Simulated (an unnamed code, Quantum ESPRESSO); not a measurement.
## KBr: heat capacity C_V against temperature, fitted and tested on a withheld row

System: KBr, 1 K and 1 Br in the cell, space group Pm-3m. Cell as run: a = 3.833, b = 3.833, c = 3.833 Å, angles 90.0, 90.0, 90.0°, 2 atoms.

Method: DFT LDA, scalar-relativistic, plane waves, JTH PAW pseudopotentials (Quantum ESPRESSO 7.5). Settings shared by all rows: cutoff 40 Ry, 6×6×6 k-mesh, fixed occupations, 2×2×2 q-mesh, acoustic sum rule “crystal”, DOS mesh 12×12×12. QE JTH and the unnamed code, PseudoDojo differ by 1.1 cm⁻¹ in the root mean square and by 1.5 cm⁻¹ at most, 1.0 % of the highest mode compared (acoustic modes at Γ left out; ph.x's values are those before the sum rule); the two use different potentials, and the cell was not relaxed for the second set. These are harmonic frequencies at zero temperature: anharmonic shifts and linewidths and thermal expansion are left out. The unnamed code's log warns that force constants on this k mesh are to be taken as unconverged, an error that the frequencies of both programs share. The q mesh stands for a supercell only 7.7 Å across, so branches between the solved wavevectors are rough.

Harmonic thermodynamic functions per atom, summed over the density of states scaled to three modes an atom; melting is ignored.

Results; the value marked ? is withheld:

```
temperature (K)  heat capacity C_V (J/mol-atom/K)
              0                              0.00
             50                             14.28
            100                             21.31
            200                             23.95
            300                             24.49
            400                             24.69
            500                             24.78
            600                             24.83
            700                             24.86
            800                             24.88
            900                             24.90
           1000                                 ?
```

What heat capacity C_V should the row at temperature = 1000 K hold? Fit a suitable law to the other rows.

**Law.** At high temperature the harmonic heat capacity approaches 3R as C_V = 3R (1 − Θ²/20T² + b/T⁴), a parabola in 1/T², with Θ the second-moment Debye temperature. Only rows above 0.85 × 3R are used. In symbols, C_V = c0 + c1 w + c2 w², w = 10⁴/T², with heat capacity C_V in J/mol-atom/K.

**Fit.** Least squares on 9 rows gives c0 = 24.9447, c1 = -4.1065 and c2 = 0.47188.

```
temperature (K)         w  computed     fit  computed − fit
            100         1     21.31  21.310           0.000
            200      0.25     23.95  23.948           0.002
            300   0.11111     24.49  24.494          -0.004
            400    0.0625     24.69  24.690           0.000
            500      0.04     24.78  24.781          -0.001
            600  0.027778     24.83  24.831          -0.001
            700  0.020408     24.86  24.861          -0.001
            800  0.015625     24.88  24.881          -0.001
            900  0.012346     24.90  24.894           0.006
```

The intercept, 24.94, stands against 3R = 24.94 J/(mol K). From the linear term, Θ = √(−20 × 10⁴ c1 / c0) = 181 K.

**Prediction.** At temperature = 1000 K, w = 0.01, so the law predicts 24.904 J/mol-atom/K. The computed value is 24.90 J/mol-atom/K, within one unit of its last digit of the prediction. The row lies beyond the fitted rows, so this is an extrapolation. The miss is of the size of the rounding of the printed values.

Measured cost of this study's runs, whether or not they are used above (LDA, KBr, 2 atoms, k-mesh 6×6×6, cutoff 40 Ry), on shared hosts:

| program | run | q-mesh | hardware | wall time |
| --- | --- | --- | --- | --- |
| Quantum ESPRESSO's pw.x | SCF | – | 2 MPI ranks of Intel Xeon Platinum 8488C (Sapphire Rapids) | 6.9 s |
| Quantum ESPRESSO's ph.x | phonons by linear response | 2×2×2 | 2 MPI ranks of Intel Xeon Platinum 8488C (Sapphire Rapids) | 5 min |
| Quantum ESPRESSO's matdyn.x | phonon density of states | 2×2×2 | 1 thread of Intel Xeon Platinum 8488C (Sapphire Rapids) | 2 s |

Each time is that of one step. Some steps read the files of earlier runs, which need not all be listed here.

[Host names and launcher messages were left out of these logs when they were recorded.]

[Logs are printed without paths, hosts, clocks, repeated set-up lines and the standing remarks that a program may print on its own settings, such as how far it seeks lower states.]

[Hosts, paths, dates, database ids (printed as entryN), source tags and the programs' standing remarks are cut or masked in the printed files.]
